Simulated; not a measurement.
## The vacancy V_C in SiC (F-43m) at charge 0

How does the lattice of SiC (F-43m) respond to V_C at charge 0, and which states lie at the filling edge? The model is a cell of 96 host atoms with 1 C taken out.

Program: an electronic-structure code. Level of theory: plane-wave PAW DFT, r2SCAN; relaxation and single points of a defect supercell. Results are calculated unless marked as measured.

**1. Set-up**

The cell holds 95 atoms: 48 Si and 47 C. Its edges and angles: a = 9.242 Å, b = 12.322 Å, c = 12.322 Å, α = 60.0°, β = 60.0°, γ = 60.0°. It derives from SiC (space group F-43m). Nearest the centre at fractional (0.417, 0.562, 0.562): Si84 at 1.89 Å, Si54 at 1.89 Å, Si60 at 1.89 Å, Si53 at 1.89 Å, C77 at 3.08 Å, C85 at 3.08 Å, C48 at 3.08 Å, C46 at 3.08 Å.

Screening for the image-charge correction: ε∞ = 7.06, ε0 = 10.43, computed on the host (DFPT, PBEsol, on the r2SCAN cell), and a cell off the functional's own equilibrium shifts the ionic part.

The cell's shortest repeat is 9.2 Å.

The total moment is held at 2 μB.

**2. Relaxation, r2SCAN**

Each atom starts 0.05 Å or so off its site in a random direction: a symmetric start keeps its symmetry, and would miss off-centre moves and Jahn–Teller distortions. Forces are taken at one point at (¼, ¼, ¼). The moment is locked at 2 μB to get this spin state; other moments, where tried, are runs of their own.

Input file q0_M2.relax/input.yaml:

```yaml
crystal:
  lattice:
    - [0.0, 2.17829624, 2.17829624]
    - [2.17829624, 0.0, 2.17829624]
    - [2.17829624, 2.17829624, 0.0]
  atoms:
    - { symbol: Si, position: [0.0, 0.0, 0.0] }
    - { symbol: C, position: [0.25, 0.25, 0.25] }
  supercell: [3, 4, 4]
  defects: [{ vacancy: 53 }]
basis:
  ecutwfc: 500
  xc_grid: 2
hamiltonian:
  xc: r2scan
  pseudopotentials: { kind: paw, paw: { folder: soft_1 } }
kpoints:
  mp_grid: { grid: [1, 1, 1], shift: [0.25, 0.25, 0.25] }
magnetization:
  spin_polarized: true
  initial_magnetization: 2
  spin_locking: { lock_magnetization: hard }
scf:
  occupations: { method: fixed }
  max_iter: 100
output:
  forces: true
  charged_corrections: { epsilon: 7.06, static_epsilon: 10.43 }
relax:
  f_tol: 0.02
  max_steps: 80
  random_displacement: { amplitude: 0.05, seed: 7936 }
checkpoint:
  write: "../q0_M2.relax.run"
  compress: false
  write_wavefunctions: true
  write_every: 100000
```

Launch:

```sh
dft run input.yaml --threads 4 --pin off --max-ram 15073MiB --backend cpu --events-out ev --progress --plain --runs-dir out
```

Numbers of over 12 decimals in the logs are rounded to 6 here.

Output:

```text
[... repeated set-up lines and file paths are left out, and long positions are rounded to six places ...]
Warning: This run holds its total moment fixed (magnetization.spin_locking.lock_magnetization: hard) and mixes its density by anderson or broyden (scf.mixing.algorithm, typed or taken by auto). [...]
Engine: dft, aarch64-unknown-linux-gnu
Pseudopotentials: kind: paw
Pseudopotential: Si, paw, valence charge 4, recommended cutoff 500 eV (meta_gga), soft_1/Si.paw
Pseudopotential: C, paw, valence charge 4, recommended cutoff 500 eV (meta_gga), soft_1/C.paw
Functional definition: r2SCAN
  parameter k0 = 0.174
  parameter k1 = 0.065
  parameter a1 = 4.9479
  exchange = r2scan_x(k0 = k0, k1 = k1, a1 = a1)
  correlation = r2scan_c
Crystal: 95 atoms, lattice volume = 992.252 Å³
Basis set: ecut = 500 eV, 25191 PW (Γ), exchange–correlation on 144×180×180 points (8 copies of the dense FFT grid, shifted against one another)
Bands: 286, of which v1, the nominal top of the filled ones, is band 190 counted from 1 (189 counted from 0)
Symmetry: 1 space group operations
k-points: 1
Non-local potential: Si, projectors of the file, l = 0: 2, l = 1: 2, l = 2: 1
Non-local potential: C, projectors of the file, l = 0: 2, l = 1: 2, l = 2: 1
PAW form: soft (Blöchl's): semilocal exchange-correlation on the pseudo side does not see the compensation charge
PAW frozen core: Si, regenerated for the run's functional (the file was generated under x = pbe(κ = 0.804, μ = 0.219515), c = pbe(β = 0.066725))
PAW frozen core: C, regenerated for the run's functional (the file was generated under x = pbe(κ = 0.804, μ = 0.219515), c = pbe(β = 0.066725))
PAW one-centre angular grid: Si, 302 points (default); XC on 160 Gauss nodes
PAW one-centre angular grid: C, 302 points (default); XC on 219 of its mesh's 2255 points in the sphere
Initial density: superposition of atomic densities (chi_scale 0.1, normalization cell)
Starting moments: Σ|m| = 2 μB on 95 of 95 sites
Initial wavefunctions: pseudopotential atomic-orbital guess
Functional: x = r2scan, c = r2scan; τ floored in thin density (d = 2e-4 eV/Å³)
SCF iter   1: F=—  HF=-42589.469940 eV  |F-HF|=—  |Δ(HF+E_count)|=         —  Δρ=7.26e-2 (↑7.13e-2 ↓7.26e-2)  dr2=2.61e2  dr2_τ=6.66e0  dr2_m=3.17e-2  M=2.000 μB ∫|m|=2.000 μB  β_m=1.20  ethr=3.10e-3  ⟨swp⟩=5.0  Hψ=1962  notcnv=0  defer=184
preconditioner: auto → Resta (q_TF=auto, 2.325 Å⁻¹)  ε∞=3.8  [insulator: Δε(μ)=0.148 eV  Ē_g=13.615 eV  n_scr=206 (ndim 8)  ℏωp=23.0 eV  f_vac=0.000  ε∞_Penn≈3.8]
spin=Collinear: Resta preconditioning applied to the charge; magnetization (m = ρ↑ − ρ↓) channel mixes plain (no charge-response kernel on spin).
SCF iter   2: F=—  HF=-42538.321241 eV  |F-HF|=—  |Δ(HF+E_count)|=    5.11e1  Δρ=4.17e-2 (↑4.17e-2 ↓4.17e-2)  dr2=8.38e1  dr2_τ=3.47e-1  dr2_m=8.37e-3  M=2.000 μB ∫|m|=2.112 μB  β_m=1.20  ethr=3.10e-3  ⟨swp⟩=3.0  Hψ=982  notcnv=0  defer=186  κ⁻¹=1.0e0(r=1)
SCF iter   3: F=—  HF=-42522.595557 eV  |F-HF|=—  |Δ(HF+E_count)|=    1.57e1  Δρ=1.62e-2 (↑1.62e-2 ↓1.58e-2)  dr2=7.70e0  dr2_τ=3.13e-2  dr2_m=1.23e-2  M=2.000 μB ∫|m|=2.240 μB  β_m=1.20  ethr=3.10e-3  ⟨swp⟩=3.0  Hψ=883  notcnv=0  defer=187  κ⁻¹=5.9e-2(r=2)
SCF iter   4: F=—  HF=-42523.180359 eV  |F-HF|=—  |Δ(HF+E_count)|=   5.85e-1  Δρ=1.07e-2 (↑1.07e-2 ↓1.07e-2)  dr2=2.93e0  dr2_τ=1.37e-2  dr2_m=2.06e-3  M=2.000 μB ∫|m|=2.231 μB  β_m=1.20  ethr=2.03e-3  ⟨swp⟩=3.0  Hψ=877  notcnv=0  defer=188  κ⁻¹=5.7e-3(r=3)
SCF iter   5: F=—  HF=-42523.605664 eV  |F-HF|=—  |Δ(HF+E_count)|=   4.25e-1  Δρ=2.56e-3 (↑2.56e-3 ↓2.51e-3)  dr2=2.24e-1  dr2_τ=1.12e-3  dr2_m=3.86e-3  M=2.000 μB ∫|m|=2.242 μB  β_m=1.20  ethr=7.72e-4  ⟨swp⟩=3.0  Hψ=680  notcnv=0  defer=188  κ⁻¹=3.1e-4(r=4)
SCF iter   6: F=—  HF=-42523.657218 eV  |F-HF|=—  |Δ(HF+E_count)|=   5.16e-2  Δρ=1.29e-3 (↑1.29e-3 ↓9.78e-4)  dr2=5.95e-2  dr2_τ=2.35e-4  dr2_m=1.47e-3  M=2.000 μB ∫|m|=2.194 μB  β_m=1.20  ethr=5.89e-5  ⟨swp⟩=4.0  Hψ=827  notcnv=0  defer=188  κ⁻¹=1.7e-4(r=5)
SCF iter   7: F=—  HF=-42523.665786 eV  |F-HF|=—  |Δ(HF+E_count)|=   8.57e-3  Δρ=1.12e-3 (↑1.12e-3 ↓6.72e-4)  dr2=4.50e-2  dr2_τ=6.92e-5  dr2_m=9.58e-4  M=2.000 μB ∫|m|=2.186 μB  β_m=1.20  ethr=1.57e-5  ⟨swp⟩=3.5  Hψ=781  notcnv=0  defer=188  κ⁻¹=3.2e-5(r=6)
SCF iter   8: F=—  HF=-42523.667366 eV  |F-HF|=—  |Δ(HF+E_count)|=   1.58e-3  Δρ=1.07e-3 (↑1.07e-3 ↓6.38e-4)  dr2=4.21e-2  dr2_τ=5.20e-5  dr2_m=7.67e-4  M=2.000 μB ∫|m|=2.181 μB  β_m=1.20  ethr=1.18e-5  ⟨swp⟩=3.0  Hψ=536  notcnv=0  defer=188  κ⁻¹=2.3e-6(r=7)
SCF iter   9: F=—  HF=-42523.666458 eV  |F-HF|=—  |Δ(HF+E_count)|=   9.08e-4  Δρ=7.73e-4 (↑7.73e-4 ↓5.44e-4)  dr2=2.61e-2  dr2_τ=2.78e-5  dr2_m=2.92e-4  M=2.000 μB ∫|m|=2.168 μB  β_m=1.20  ethr=1.11e-5  ⟨swp⟩=4.5  Hψ=790  notcnv=0  defer=188  κ⁻¹=7.3e-7(r=8)
SCF iter  10: F=—  HF=-42523.663510 eV  |F-HF|=—  |Δ(HF+E_count)|=   2.95e-3  Δρ=5.49e-4 (↑5.49e-4 ↓4.22e-4)  dr2=1.22e-2  dr2_τ=1.83e-5  dr2_m=2.67e-4  M=2.000 μB ∫|m|=2.160 μB  β_m=1.20  ethr=6.86e-6  ⟨swp⟩=3.5  Hψ=724  notcnv=0  defer=188  κ⁻¹=1.3e-6(r=8)
SCF iter  11: F=—  HF=-42523.660577 eV  |F-HF|=—  |Δ(HF+E_count)|=   2.93e-3  Δρ=2.62e-4 (↑2.62e-4 ↓2.27e-4)  dr2=2.07e-3  dr2_τ=1.06e-5  dr2_m=3.12e-4  M=2.000 μB ∫|m|=2.167 μB  β_m=1.20  ethr=3.20e-6  ⟨swp⟩=4.0  Hψ=921  notcnv=0  defer=188  κ⁻¹=2.5e-5(r=8)
SCF iter  12: F=—  HF=-42523.663037 eV  |F-HF|=—  |Δ(HF+E_count)|=   2.46e-3  Δρ=2.68e-4 (↑2.68e-4 ↓1.23e-4)  dr2=1.99e-3  dr2_τ=6.73e-6  dr2_m=2.31e-4  M=2.000 μB ∫|m|=2.168 μB  β_m=1.20  ethr=5.44e-7  ⟨swp⟩=3.0  Hψ=1240  notcnv=0  defer=188  κ⁻¹=3.5e-5(r=8)
SCF iter  13: F=—  HF=-42523.664769 eV  |F-HF|=—  |Δ(HF+E_count)|=   1.73e-3  Δρ=1.76e-4 (↑1.76e-4 ↓9.78e-5)  dr2=9.60e-4  dr2_τ=2.73e-6  dr2_m=9.87e-5  M=2.000 μB ∫|m|=2.167 μB  β_m=1.20  ethr=5.23e-7  ⟨swp⟩=3.5  Hψ=920  notcnv=0  defer=188  κ⁻¹=3.2e-4(r=8)
SCF iter  14: F=—  HF=-42523.666084 eV  |F-HF|=—  |Δ(HF+E_count)|=   1.32e-3  Δρ=1.03e-4 (↑1.03e-4 ↓5.68e-5)  dr2=3.44e-4  dr2_τ=7.39e-7  dr2_m=2.32e-5  M=2.000 μB ∫|m|=2.168 μB  β_m=1.20  ethr=2.53e-7  ⟨swp⟩=4.0  Hψ=1066  notcnv=0  defer=188  κ⁻¹=6.0e-4(r=8)
SCF iter  15: F=—  HF=-42523.666376 eV  |F-HF|=—  |Δ(HF+E_count)|=   2.93e-4  Δρ=5.94e-5 (↑5.94e-5 ↓4.39e-5)  dr2=1.28e-4  dr2_τ=2.46e-7  dr2_m=3.67e-6  M=2.000 μB ∫|m|=2.171 μB  β_m=1.20  ethr=9.05e-8  ⟨swp⟩=3.5  Hψ=1059  notcnv=0  defer=188  κ⁻¹=6.8e-4(r=8)
SCF iter  16: F=—  HF=-42523.666415 eV  |F-HF|=—  |Δ(HF+E_count)|=   3.87e-5  Δρ=3.55e-5 (↑3.37e-5 ↓3.55e-5)  dr2=3.55e-5  dr2_τ=1.17e-7  dr2_m=3.79e-7  M=2.000 μB ∫|m|=2.173 μB  β_m=1.20  ethr=3.36e-8  ⟨swp⟩=3.0  Hψ=1147  notcnv=0  defer=188  κ⁻¹=3.1e-4(r=8)
[...]
relax step  13: F+E_penalty+E_count = -42526.93598921 eV  Δ(F+E_penalty+E_count) = -1.357e-3 eV  max|allowed force component| = 2.332e-2 eV/Å  Δτ_max = 0.0130 Å  (8 SCF iters, dr2 threshold 1.83e-6 eV, accepted)
SCF iter   1: F=—  HF=-42526.936735 eV  |F-HF|=—  |Δ(HF+E_count)|=         —  Δρ=2.07e-4 (↑2.07e-4 ↓1.53e-4)  dr2=1.07e-3  dr2_τ=1.93e-4  dr2_m=5.46e-5  M=2.000 μB ∫|m|=2.184 μB  β_m=1.20  ethr=2.49e-6  ⟨swp⟩=5.0  Hψ=1098  notcnv=0  defer=188
SCF iter   2: F=—  HF=-42526.937116 eV  |F-HF|=—  |Δ(HF+E_count)|=   3.81e-4  Δρ=1.53e-4 (↑1.53e-4 ↓1.17e-4)  dr2=6.78e-4  dr2_τ=8.19e-7  dr2_m=1.23e-5  M=2.000 μB ∫|m|=2.184 μB  β_m=1.20  ethr=2.82e-7  ⟨swp⟩=2.0  Hψ=916  notcnv=0  defer=188  κ⁻¹=1.0e0(r=1)
SCF iter   3: F=—  HF=-42526.937111 eV  |F-HF|=—  |Δ(HF+E_count)|=   5.22e-6  Δρ=7.97e-5 (↑7.97e-5 ↓7.71e-5)  dr2=2.39e-4  dr2_τ=3.21e-7  dr2_m=2.58e-7  M=2.000 μB ∫|m|=2.184 μB  β_m=1.20  ethr=1.79e-7  ⟨swp⟩=3.0  Hψ=761  notcnv=0  defer=187  κ⁻¹=2.9e-1(r=2)
SCF iter   4: F=—  HF=-42526.937110 eV  |F-HF|=—  |Δ(HF+E_count)|=   6.75e-7  Δρ=4.61e-5 (↑2.57e-5 ↓4.61e-5)  dr2=4.86e-5  dr2_τ=8.15e-8  dr2_m=1.90e-6  M=2.000 μB ∫|m|=2.184 μB  β_m=1.20  ethr=6.29e-8  ⟨swp⟩=2.0  Hψ=674  notcnv=0  defer=184  κ⁻¹=3.4e-2(r=3)
SCF iter   5: F=—  HF=-42526.936361 eV  |F-HF|=—  |Δ(HF+E_count)|=   7.49e-4  Δρ=1.08e-5 (↑9.43e-6 ↓1.08e-5)  dr2=4.35e-6  dr2_τ=1.59e-8  dr2_m=9.95e-8  M=2.000 μB ∫|m|=2.184 μB  β_m=1.20  ethr=1.28e-8  ⟨swp⟩=3.0  Hψ=1042  notcnv=0  defer=184  κ⁻¹=2.4e-3(r=4)
SCF iter   6: F=—  HF=-42526.936363 eV  |F-HF|=—  |Δ(HF+E_count)|=   1.58e-6  Δρ=5.62e-6 (↑5.62e-6 ↓5.19e-6)  dr2=1.24e-6  dr2_τ=2.79e-9  dr2_m=3.32e-8  M=2.000 μB ∫|m|=2.184 μB  β_m=1.20  ethr=1.14e-9  ⟨swp⟩=2.0  Hψ=752  notcnv=0  defer=184  κ⁻¹=1.1e-3(r=5)
SCF iter   7: F=—  HF=-42526.936363 eV  |F-HF|=—  |Δ(HF+E_count)|=   3.74e-7  Δρ=2.57e-6 (↑2.57e-6 ↓2.45e-6)  dr2=1.64e-7  dr2_τ=7.46e-10  dr2_m=9.53e-9  M=2.000 μB ∫|m|=2.184 μB  β_m=1.20  ethr=3.27e-10  ⟨swp⟩=3.0  Hψ=719  notcnv=0  defer=184  κ⁻¹=2.7e-4(r=6)
SCF iter   8: F=—  HF=-42526.936363 eV  |F-HF|=—  |Δ(HF+E_count)|=   1.51e-7  Δρ=1.19e-6 (↑1.18e-6 ↓1.19e-6)  dr2=4.36e-8  dr2_τ=1.79e-10  dr2_m=9.73e-10  M=2.000 μB ∫|m|=2.184 μB  β_m=1.20  ethr=2.63e-11  ⟨swp⟩=5.0  Hψ=1628  notcnv=0  κ⁻¹=3.9e-5(r=7)
SCF iter   9: F=-42526.936363 eV  HF=-42526.936363 eV  |F-HF|=6.50e-9  |Δ(HF+E_count)|=   2.22e-8  Δρ=6.36e-7 (↑5.83e-7 ↓6.36e-7)  dr2=1.08e-8  dr2_τ=4.82e-11  dr2_m=2.01e-10  M=2.000 μB ∫|m|=2.184 μB  ethr=1.15e-11  ⟨swp⟩=4.0  Hψ=1596  notcnv=0
SCF 14 converged in 9 iterations: F = -42526.936363 eV  dr2 = 1.08e-8
relax step  14: F+E_penalty+E_count = -42526.93636319 eV  Δ(F+E_penalty+E_count) = -3.740e-4 eV  max|allowed force component| = 1.150e-2 eV/Å  Δτ_max = 0.0071 Å  (9 SCF iters, accepted)
NSCF: frozen V_eff on 1 k-points
the band table was solved once a step of the walk had ended and its energy, with any forces and stress, was formed, with the checks that follow a solve (3034 applications of the Hamiltonian). They found nothing against the state; [...]
iter 1 solved again at ethr=2.86e-12 eV; its pass at ethr=3.10e-3 eV (dr2=1.09e-8 eV) is discarded
SCF iter   1: F=—  HF=-42526.936363 eV  |F-HF|=—  |Δ(HF+E_count)|=         —  Δρ=6.36e-7 (↑5.82e-7 ↓6.36e-7)  dr2=1.08e-8  dr2_τ=4.81e-11  dr2_m=2.01e-10  M=2.000 μB ∫|m|=2.184 μB  β_m=1.20  ethr=2.86e-12  ⟨swp⟩=1.0  Hψ=1588  notcnv=0
SCF iter   2: F=-42526.936363 eV  HF=-42526.936363 eV  |F-HF|=4.19e-9  |Δ(HF+E_count)|=   4.61e-9  Δρ=4.57e-7 (↑4.43e-7 ↓4.57e-7)  dr2=5.79e-9  dr2_τ=2.17e-11  dr2_m=2.47e-11  M=2.000 μB ∫|m|=2.184 μB  ethr=2.85e-12  ⟨swp⟩=3.0  Hψ=1084  notcnv=0
SCF 15 converged in 2 iterations: F = -42526.936363 eV  dr2 = 5.79e-9
NSCF: frozen V_eff on 1 k-points
the band table was solved once a step of the walk had ended and its energy, with any forces and stress, was formed, with the checks that follow a solve (1797 applications of the Hamiltonian). They found nothing against the state; [...]
SCF converged after 2 iterations
Stability not checked: this state was not tested for a lower state beside it, because the mixer in use, unlike msr1, does not test its closes by its own steps (another_mixer; see scf.mixing.algorithm and scf.lower_state_search)
Magnetization: 2.0000 μB (191.0000 up, 189.0000 down)
Absolute magnetization: 2.1896 μB (∫|ρ↑−ρ↓|, with the PAW one-centre terms)
Spin contamination: 0.0167 ħ² per cell (⟨S²⟩ above its minimum at these occupations)
Per-site moments (μB) at R_I (Å): [(0.000154061, 0.777600), (0.00011668, 0.778028), (4.89345629493575e-5, 0.777811), [... 92 left out ...]
Free energy (F): -42526.936363 eV
Harris-Foulkes:  -42526.936363 eV  (|F-HF|=4.19e-9)
Internal energy: -42526.936363 eV  (E = F + TS)
E sigma→0 (E₀):  -42526.936363 eV
Fermi energy:    10.924673 (↑ 10.924673, ↓ 9.170766) eV
--- Per-component energies (eV) ---
  E_band       = 1191.151119
  E_kinetic    = 6322.839642
  E_local      = -4611.030598  (includes V_loc(G=0)·N_el)
  E_nonlocal   = 2086.635634
  E_hartree    = 1579.475119
  E_xc         = -4817.224191
  E_vxc        = -5583.798996  (∫ρ·V_xc dr)
  E_paw        = -29654.077734  (= ΣΔE_a)
  E_vpaw       = -441.886934  (= ΣTr[D̂ρ^β])
  E_aug_tail   = 0.000698  (compensation charges beyond the density's cutoff)
  E_vtau       = 259.441363  (kinetic-family band-sum trace: ∫τ·v_τ [+ j·A + Jᵃ·Aᵃ] dr)
  E_ewald      = -13428.721772
  E_core_change = -4.833161  (= ΣΔE_core)
  E_smearing   = -0.000000  (= −TS)
  E_closure    = 0.000000  (closes the sum)
  Σ components = -42526.936363   (vs F -42526.936363, Δ=0.00e0)
--- Forces (eV/Å), atoms counted from 1 ---
  atom   1  Si     0.00068046     0.00014497    -0.00043253
  atom   2  C     -0.00045205    -0.00041752    -0.00023698
  [... 43 atoms left out ...]
  atom  46  C      0.00167171     0.00307818     0.00068591
  [... 5 atoms left out ...]
  atom  52  C      0.00053668    -0.00089711    -0.00221099
  atom  53  Si     0.00256290    -0.00381308     0.00796992
  atom  54  Si     0.00056443    -0.00855053     0.00816793
  [... 4 atoms left out ...]
  atom  59  C     -0.00357896     0.00865390    -0.00586884
  atom  60  Si     0.01155146    -0.01154179    -0.00354482
  [... 16 atoms left out ...]
  atom  77  C     -0.00609058     0.01031113     0.00263141
  [... 5 atoms left out ...]
  atom  83  C      0.00299031     0.00096562     0.00748371
  atom  84  Si    -0.00707267    -0.00114638    -0.00928934
  atom  85  C      0.00259805    -0.00115152     0.00661203
  [... 10 atoms left out ...]
  max |Σ_I F_I| component: 1.92e-2 eV/Å
--- Band table (eV) ---
  k-point 0 ↑: bands = ["-6.7741", "-5.9523", "-5.6956", "-5.6712", [... 278 left out ...] "17.8814", "17.8961", "17.9058", "17.9307"]
  k-point 0 ↓: bands = ["-6.7550", "-5.9338", "-5.6814", "-5.6516", [... 278 left out ...] "17.9022", "17.9175", "17.9559", "17.9597"]
--- Relaxed structure (14 steps of the walk, 12 accepted, 0 SCFs on fresh bases) ---
  F+E_penalty+E_count = -42526.93636319 eV   max|allowed force component| = 1.150e-2 eV/Å
  atoms:
    - { symbol: Si, position: [-4.9276972539229536e-5, -2.05537322750021e-5, 0.000314] }
    - { symbol: C, position: [0.082997, 0.062537, 0.063072] }
    [... 43 atoms left out ...]
    - { symbol: C, position: [0.417931, 0.309104, 0.562518] }
    [... 5 atoms left out ...]
    - { symbol: C, position: [0.417801, 0.561271, 0.312636] }
    - { symbol: Si, position: [0.332569, 0.495973, 0.501184] }
    - { symbol: Si, position: [0.327404, 0.511405, 0.743248] }
    [... 4 atoms left out ...]
    - { symbol: C, position: [0.417266, 0.806035, 0.319027] }
    - { symbol: Si, position: [0.335519, 0.741097, 0.511863] }
    [... 16 atoms left out ...]
    - { symbol: C, position: [0.749333, 0.313376, 0.561746] }
    [... 5 atoms left out ...]
    - { symbol: C, position: [0.753083, 0.562365, 0.309818] }
    - { symbol: Si, position: [0.670157, 0.502317, 0.496641] }
    - { symbol: C, position: [0.751741, 0.562883, 0.562653] }
    [... 10 atoms left out ...]
```

Wall time 11 min (4 threads of Arm Neoverse V2, shared host); peak memory 4.3 GiB.

The steps of the relaxation:

```tsv
step	energy less that of the first step (eV)	largest force component (eV/Å)
1	0.0000	2.0732
2	-2.3026	1.4108
3	-3.0051	0.8153
4	-3.1357	0.3115
5	-3.1264	0.6470
6	-3.1794	0.4301
7	-3.2225	0.4939
8	-3.2452	0.1682
9	-3.0389	1.0586
10	-3.2596	0.0982
11	-3.2664	0.0900
12	-3.2682	0.0620
13	-3.2696	0.0233
14	-3.2699	0.0115
```

Relaxation steps 5, 9 were tried and not accepted.

The atoms that moved most (Å, from the sites as typed, ahead of the random displacement, the mean shift of all atoms taken out):

```tsv
atom	dx	dy	dz	length
Si60	0.024	0.115	-0.063	0.133
Si54	0.039	-0.100	0.061	0.123
C48	0.001	-0.059	0.052	0.079
C59	-0.001	0.058	-0.052	0.078
Si53	-0.027	0.003	-0.040	0.048
Si84	-0.011	-0.009	0.044	0.046
C46	-0.031	0.006	-0.021	0.038
C83	-0.027	-0.006	0.020	0.033
```

The largest force component ends at 0.0115 eV/Å, within the tolerance of 0.02 eV/Å. The energy fell by 3.27 eV, counted from the randomly displaced start.

The atoms nearest to the centre after the run:

```tsv
atom	distance (Å)
Si60	1.800
Si54	1.821
Si84	1.913
Si53	1.921
C59	3.001
C48	3.004
C30	3.065
C77	3.072
C55	3.077
C52	3.081
C22	3.096
C85	3.100
C61	3.102
C24	3.105
C83	3.111
C46	3.116
```

(Part 1 of 2 ends here.)

[Logs are printed without paths, hosts, clocks, repeated set-up lines and the standing remarks that a program may print on its own settings, such as how far it seeks lower states.]

[Hosts, paths, dates, database ids (printed as entryN), source tags and the programs' standing remarks are cut or masked in the printed files.]

[A defect's name tells the site on which it was built; relaxed atoms can leave that site.]

[For some hosts the program warned that the k-mesh of the response run may be too coarse for force constants and the static dielectric constant; such warnings are not shown here.]
